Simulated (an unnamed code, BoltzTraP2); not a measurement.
# Strain and the band edges of MgO

Aim: how do the band edges of MgO move and split under small strains? The cell was relaxed beforehand at this level; its volume lies 0.8 % over that of the starting entry.

Program: the unnamed code. Level of theory: DFT PBEsol, scalar-relativistic, plane waves, PAW. Results are calculated unless marked as measured.

## 1. Starting point

Symmetry: P6_3/mmc, No. 194, hexagonal system. Conventional cell: a = 3.494 Å, b = 3.494 Å, c = 4.194 Å, α = 90.00°, β = 90.00°, γ = 120.00°. Mg has 5 O at 2.02 to 2.10 Å nearest. O has 5 Mg at 2.02 to 2.10 Å nearest. Farther neighbours and most contacts between anions are not listed.

Structure file:

```cif
data_structure
_symmetry_space_group_name_H-M 'P 1'
_symmetry_Int_Tables_number 1
_cell_length_a 3.4940
_cell_length_b 3.4940
_cell_length_c 4.1940
_cell_angle_alpha 90.000
_cell_angle_beta 90.000
_cell_angle_gamma 120.000
_cell_volume 44.34
loop_
_atom_site_label
_atom_site_type_symbol
_atom_site_fract_x
_atom_site_fract_y
_atom_site_fract_z
_atom_site_occupancy
Mg1 Mg 0.66667 0.33333 0.75000 1
Mg2 Mg 0.33333 0.66667 0.25000 1
O3 O 0.66667 0.33333 0.25000 1
O4 O 0.33333 0.66667 0.75000 1
```

## 2. Tight relaxation

The runs that follow take small differences, which need a base closer to rest than an ordinary relaxation gives.

The input, input.yaml:

```yaml
crystal:
  lattice:
    - [3.4939500481, 0.0, 0.0]
    - [-1.7469750241, 3.0258495012, 0.0]
    - [0.0, 0.0, 4.1940264038]
  atoms:
    - { symbol: Mg, position: [0.6666666667, 0.3333333333, 0.75] }
    - { symbol: Mg, position: [0.3333333333, 0.6666666667, 0.25] }
    - { symbol: O, position: [0.6666666667, 0.3333333333, 0.25] }
    - { symbol: O, position: [0.3333333333, 0.6666666667, 0.75] }
kpoints:
  mp_grid: { grid: [9, 9, 6] }
hamiltonian:
  xc: pbesol
scf:
  occupations: { method: fixed }
output:
  forces: true
  stress: true
  eigenvalues: true
relax:
  adjacent_minimum: "off"
  f_tol: 0.001
  max_steps: 60
  cell: { stress_tol: 0.01 }
```

Launch:

```
$ dft run input.yaml --threads 2 --pin off --max-ram 5120MiB --backend cpu --events-out ev --progress --plain --runs-dir out
```

Numbers of over 12 decimals in the logs are rounded to 6 here.

Log:

```text
Engine: dft, aarch64-unknown-linux-gnu
Pseudopotentials: kind: paw
Pseudopotential: Mg, paw, valence charge 10, recommended cutoff 420 eV (normal), Mg.paw
Pseudopotential: O, paw, valence charge 6, recommended cutoff 420 eV (normal), O.paw
Functional definition: PBEsol
  exchange = pbesol_x
  correlation = pbesol_c
Crystal: 4 atoms, lattice volume = 44.340 Å³
[...]
cell:  # Å, volume = 44.3399 Å³
    - [3.493950, 2.886752788892614e-11, 0.0]
    - [-1.746975, 3.025850, 0.0]
    - [0.0, 0.0, 4.1940264038]
  atoms:
    - { symbol: Mg, position: [0.666667, 0.333333, 0.750000] }
    - { symbol: Mg, position: [0.333333, 0.666667, 0.25] }
    - { symbol: O, position: [0.666667, 0.333333, 0.25] }
    - { symbol: O, position: [0.333333, 0.666667, 0.750000] }
[key lines of the parts left out:]
SCF converged after 8 iterations
Free energy (F): -4951.482243 eV
Fermi energy:    6.000030 eV
P = ⅓ Tr σ = 0.0034 GPa (0.034 kbar)
```

Wall time 4.3 s (2 threads of Arm Neoverse N1, shared host); peak memory 0.32 GiB; 8.3 s of CPU time.

Little changed from the start: no atom moved by 0.005 Å and no cell edge by 0.1 %.

This step gave:

```
free energy                         : -4951.4822 eV
pressure                            : 0.003376 GPa
energy per atom                     : -1237.8706 eV
volume per atom                     : 11.08 Å³
VBM k                               : 0, 0, 0
CBM k                               : 0, 0, 0
gap on the ground-state mesh        : 3.275 eV
direct gap on the ground-state mesh : 3.275 eV
```

## 3. Effective masses

Central differences along 13 directions give the curvature at each extremum. Two step lengths are used, which the caption names.

input.yaml, the sections that differ from step 2:

```yaml
scf:
  occupations: { method: gaussian, width: 0.01 }
  n_extra_bands: 10
output:
  eigenvalues: true
  eigenstates:
    kpoints:
      - [0.0, 0.0, 0.0]
      - [0.004448635, -0.002224318, 0.0]
      - [0.0, 0.003852631, 0.0]
      - [0.0, 0.0, 0.00534]
      - [0.00314566, 0.001151392, 0.0]
      - [0.00314566, -0.004297052, 0.0]
      - [0.00314566, -0.00157283, 0.00377595]
      - [0.00314566, -0.00157283, -0.00377595]
      [... 151 more points cut here ...]
checkpoint:
  read: start.run
  write: ck
  compress: false
  write_wavefunctions: false
  write_every: 100000
# crystal, kpoints, hamiltonian: as in step 2
# relax: removed
```

Log:

```text
Warning: checkpoint.read: basis.xc_grid differs: saved 2, current 1 (points along each axis for each point of the dense box; where the key is left out runs that use forces, runs that use the stress, dielectric runs by a finite field, finite-displacement phonons, runs of phonons.displacement_patterns under a GGA or a meta-GGA, phonons by method: dfpt, dielectric runs by the response, runs on support functions, runs on [...]
[...]
--- Band table (eV; the first three rows and the last of 48) ---
  k-point 0: bands = [... 12 lower, 4.2727, 5.1980, 5.1980, 6.0002, 9.2747, 15.3161, 18.0235, 18.3882, ... 6 higher]
  k-point 1: bands = [... 12 lower, 4.3294, 5.1312, 5.1312, 5.4822, 9.8282, 14.8064, 18.2916, 18.2916, ... 6 higher]
  k-point 2: bands = [... 12 lower, 4.4896, 4.4945, 4.9525, 4.9525, 10.9797, 13.6579, 18.3127, 18.3127, ... 6 higher]
  k-point 47: bands = [... 12 lower, 3.5136, 3.5136, 5.6206, 5.6206, 13.9784, 13.9784, 16.6866, 16.6866, ... 6 higher]
[key lines of the parts left out:]
SCF converged after 2 iterations
Free energy (F): -4951.481941 eV
Fermi energy:    7.637425 eV
```

It took 6.3 s on 2 threads; peak memory 0.31 GiB; 12 s of CPU time.

This step gave:

* free energy: -4951.4819 eV
* energy per atom: -1237.8705 eV
* gap: 3.275 eV
* least direct gap at the extrema: 3.275 eV

Principal masses from central differences at 0.008 and 0.03 1/Å; none where several bands meet, where no mass tensor could be fitted or where the gap at the point is too small for a parabola. Band extrema:

```
      band  point      k1      k2    k3  valleys in the zone  degeneracy  E - E_VBM (eV)  direct gap there (eV)  m1 (m_e)  m2 (m_e)  m3 (m_e)  DOS mass of one valley (m_e)  conductivity mass (m_e)  non-parabolicity (1/eV)
conduction      Γ       0       0     0                    1           1           3.275                  3.275     0.334     0.334     0.367                         0.345                    0.345                        -
   valence      Γ       0       0     0                    1           1               0                  3.275     0.388      2.04      2.04                          1.17                    0.843                        -
   valence      H  0.3333  0.3333  -0.5                    2           2         -0.3796                  8.358         -         -         -                             -                        -                        -
```

The refined gap is 3.275 eV, within a few meV of the value on the ground-state mesh.

## 4. Strained cell: uniform, +0.5 %

Uniform scaling of the cell gives the volume potentials and the stiffness against it.

The cell differs from the one that the last finished run ended in (a 3.494 → 3.511 Å, b 3.494 → 3.511 Å, c 4.194 → 4.215 Å).

The input, input.yaml:

```yaml
crystal:
  lattice:
    - [3.5114197983, 0.0, 0.0]
    - [-1.7557098992, 3.0409787487, 0.0]
    - [0.0, 0.0, 4.2149965358]
  atoms:
    - { symbol: Mg, position: [0.6666666667, 0.3333333333, 0.75] }
    - { symbol: Mg, position: [0.3333333333, 0.6666666667, 0.25] }
    - { symbol: O, position: [0.6666666667, 0.3333333333, 0.25] }
    - { symbol: O, position: [0.3333333333, 0.6666666667, 0.75] }
kpoints:
  mp_grid: { grid: [6, 6, 4] }
hamiltonian:
  xc: pbesol
scf:
  occupations: { method: gaussian, width: 0.01 }
  n_extra_bands: 7
output:
  forces: true
  stress: true
  eigenvalues: true
  eigenstates: { kpoints: [[0.0, 0.0, 0.0], [0.0, 0.0, 0.0]] }
  write_potential: true
  volumetric_format: npy
```

Log:

```text
[...]
Crystal: 4 atoms, lattice volume = 45.008 Å³
Basis set: ecut = 420 eV, 885 PW (Γ), exchange–correlation on 48×48×60 points (8 copies of the dense FFT grid, shifted against one another)
Bands: 23, of which v1, the nominal top of the filled ones, is band 16 counted from 1 (15 counted from 0)
Symmetry: 24 space group operations
[...]
k-points: 21 of 144
[...]
k-point 0: bands = [... 12 lower, 4.1422, 5.0586, 5.0586, 5.8415, 9.0423, 15.0385, 17.7457, 18.1300, ... 3 higher]
  k-point 1: bands = [... 12 lower, 4.2678, 4.8511, 4.9154, 4.9154, 10.1364, 14.0213, 18.0092, 18.0092, ... 3 higher]
  k-point 2: bands = [... 12 lower, 4.5826, 4.5826, 4.5826, 4.5826, 12.0711, 12.0711, 18.4846, 18.4846, ... 3 higher]
  k-point 20: bands = [... 12 lower, 3.3979, 3.3979, 5.4732, 5.4732, 13.7726, 13.7726, 16.3978, 16.3978, ... 3 higher]
[key lines of the parts left out:]
SCF converged after 6 iterations
Free energy (F): -4951.477880 eV
Fermi energy:    7.441900 eV
P = ⅓ Tr σ = -1.8903 GPa (-18.903 kbar)
```

Run time: 1.5 s. Hardware: 2 threads; peak memory 0.31 GiB; 2.7 s of CPU time.

A gap read on the k-mesh alone can miss the band edges.

From the run's Fermi level; bands 1 to 16 are filled. Levels at the listed points:

| k1 | k2 | k3 | band 14 (eV) | band 15 (eV) | band 16 (eV) | band 17 (eV) | band 18 (eV) | band 19 (eV) |
| --- | --- | --- | --- | --- | --- | --- | --- | --- |
| 0 | 0 | 0 | -2.383 | -2.383 | -1.6 | 1.6 | 7.597 | 10.3 |
| 0 | 0 | 0 | -2.383 | -2.383 | -1.6 | 1.6 | 7.597 | 10.3 |

The pressure is -1.89 GPa.

## 5. Strained cell: uniform, -0.5 %

The opposite sign, so that central differences cancel the even orders.

The cell differs from the one that the last finished run ended in (a 3.511 → 3.476 Å, b 3.511 → 3.476 Å, c 4.215 → 4.173 Å).

Changes to input.yaml since step 4:

```diff
@@ -2,5 +2,5 @@
   lattice:
-    - [3.5114197983, 0.0, 0.0]
-    - [-1.7557098992, 3.0409787487, 0.0]
-    - [0.0, 0.0, 4.2149965358]
+    - [3.4764802979, 0.0, 0.0]
+    - [-1.738240149, 3.0107202537, 0.0]
+    - [0.0, 0.0, 4.1730562718]
   atoms:
```

Log:

```text
[...]
Crystal: 4 atoms, lattice volume = 43.678 Å³
Basis set: ecut = 420 eV, 823 PW (Γ), exchange–correlation on 48×48×60 points (8 copies of the dense FFT grid, shifted against one another)
Bands: 23, of which v1, the nominal top of the filled ones, is band 16 counted from 1 (15 counted from 0)
Symmetry: 24 space group operations
[...]
k-points: 21 of 144
[...]
k-point 0: bands = [... 12 lower, 4.4054, 5.3408, 5.3408, 6.1620, 9.5120, 15.5988, 18.3050, 18.6512, ... 3 higher]
  k-point 1: bands = [... 12 lower, 4.5322, 5.1580, 5.1937, 5.1937, 10.6024, 14.5396, 18.5181, 18.5181, ... 3 higher]
  k-point 2: bands = [... 12 lower, 4.8533, 4.8533, 4.8533, 4.8533, 12.5522, 12.5522, 19.0044, 19.0044, ... 3 higher]
  k-point 20: bands = [... 12 lower, 3.6324, 3.6324, 5.7715, 5.7715, 14.1884, 14.1884, 16.9811, 16.9811, ... 3 higher]
[key lines of the parts left out:]
SCF converged after 6 iterations
Free energy (F): -4951.477981 eV
Fermi energy:    7.837008 eV
P = ⅓ Tr σ = 2.0248 GPa (20.248 kbar)
```

Elapsed: 1.4 s, on 2 threads; peak memory 0.31 GiB.

From the run's Fermi level; bands 1 to 16 are filled. Levels at the listed points:

```csv
k1,k2,k3,band 14 (eV),band 15 (eV),band 16 (eV),band 17 (eV),band 18 (eV),band 19 (eV)
0,0,0,-2.496,-2.496,-1.675,1.675,7.762,10.47
0,0,0,-2.496,-2.496,-1.675,1.675,7.762,10.47
```

The pressure is 2.02 GPa.

The run ends at a pressure of 2.02 GPa.

## 6. Strained cell: along x, +0.5 %

A stretch along x gives the potentials and stresses for that axis.

The cell differs from the one that the last finished run ended in (a 3.476 → 3.511 Å, b 3.476 → 3.498 Å, c 4.173 → 4.194 Å).

Changes to input.yaml since step 5:

```diff
@@ -2,5 +2,5 @@
   lattice:
-    - [3.4764802979, 0.0, 0.0]
-    - [-1.738240149, 3.0107202537, 0.0]
-    - [0.0, 0.0, 4.1730562718]
+    - [3.5114197983, 0.0, 0.0]
+    - [-1.7557098992, 3.0258495012, 0.0]
+    - [0.0, 0.0, 4.1940264038]
   atoms:
@@ -24 +24,5 @@
   volumetric_format: npy
+relax:
+  adjacent_minimum: "off"
+  f_tol: 0.002
+  max_steps: 30
```

Log:

```text
[...]
--- Relaxed structure (5 steps of the walk, 5 accepted, 0 SCFs on fresh bases) ---
  F+E_penalty+E_count = -4951.48133931 eV   max|allowed force component| = 5.934e-4 eV/Å
  atoms:
    - { symbol: Mg, position: [0.667024, 0.334048, 0.750000] }
    - { symbol: Mg, position: [0.332976, 0.665952, 0.25] }
    - { symbol: O, position: [0.667090, 0.334180, 0.25] }
    - { symbol: O, position: [0.332910, 0.665820, 0.750000] }
[key lines of the parts left out:]
SCF converged after 3 iterations
Free energy (F): -4951.481339 eV
Fermi energy:    7.569256 eV
P = ⅓ Tr σ = -0.6257 GPa (-6.257 kbar)
```

It took 8.8 s on 2 threads; peak memory 0.31 GiB; 17 s of CPU time.

No atom moved by 0.005 Å in the relaxation.

From the run's Fermi level; bands 1 to 16 are filled. Levels at the listed points:

```csv
k1,k2,k3,band 14 (eV),band 15 (eV),band 16 (eV),band 17 (eV),band 18 (eV),band 19 (eV)
0,0,0,-2.42,-2.411,-1.627,1.627,7.661,10.38
0,0,0,-2.42,-2.411,-1.627,1.627,7.661,10.38
```

## 7. Strained cell: along x, -0.5 %

The opposite sign, so that central differences cancel the even orders.

The cell differs from the one that the last finished run ended in (a 3.511 → 3.476 Å, b 3.498 → 3.490 Å, γ 120.1 → 119.9°).

Changes to input.yaml since step 6:

```diff
@@ -2,4 +2,4 @@
   lattice:
-    - [3.5114197983, 0.0, 0.0]
-    - [-1.7557098992, 3.0258495012, 0.0]
+    - [3.4764802979, 0.0, 0.0]
+    - [-1.738240149, 3.0258495012, 0.0]
     - [0.0, 0.0, 4.1940264038]
```

Log:

```text
[...]
Crystal: 4 atoms, lattice volume = 44.118 Å³
Basis set: ecut = 420 eV, 829 PW (Γ), exchange–correlation on 48×48×60 points (8 copies of the dense FFT grid, shifted against one another)
Bands: 23, of which v1, the nominal top of the filled ones, is band 16 counted from 1 (15 counted from 0)
Symmetry: 8 space group operations
[...]
--- Relaxed structure (5 steps of the walk, 5 accepted, 0 SCFs on fresh bases) ---
  F+E_penalty+E_count = -4951.48137168 eV   max|allowed force component| = 6.689e-4 eV/Å
  atoms:
    - { symbol: Mg, position: [0.666305, 0.332611, 0.750000] }
    - { symbol: Mg, position: [0.333695, 0.667389, 0.25] }
    - { symbol: O, position: [0.666243, 0.332486, 0.25] }
    - { symbol: O, position: [0.333757, 0.667514, 0.750000] }
[key lines of the parts left out:]
SCF converged after 3 iterations
Free energy (F): -4951.481372 eV
Fermi energy:    7.706398 eV
P = ⅓ Tr σ = 0.6480 GPa (6.480 kbar)
```

It took 8.5 s on 2 threads; peak memory 0.31 GiB.

No atom moved by 0.005 Å in the relaxation.

From the run's Fermi level; bands 1 to 16 are filled. Levels at the listed points:

| k1 | k2 | k3 | band 14 (eV) | band 15 (eV) | band 16 (eV) | band 17 (eV) | band 18 (eV) | band 19 (eV) |
| --- | --- | --- | --- | --- | --- | --- | --- | --- |
| 0 | 0 | 0 | -2.468 | -2.458 | -1.648 | 1.648 | 7.695 | 10.39 |
| 0 | 0 | 0 | -2.468 | -2.458 | -1.648 | 1.648 | 7.695 | 10.39 |

(Part 1 of 2 ends here.)

[Launcher and loader lines and one remark on files are left out of these logs.]

[Logs are printed without paths, hosts, clocks, repeated set-up lines and the standing remarks that a program may print on its own settings, such as how far it seeks lower states.]

[Hosts, paths, dates, database ids (printed as entryN), source tags and the programs' standing remarks are cut or masked in the printed files.]
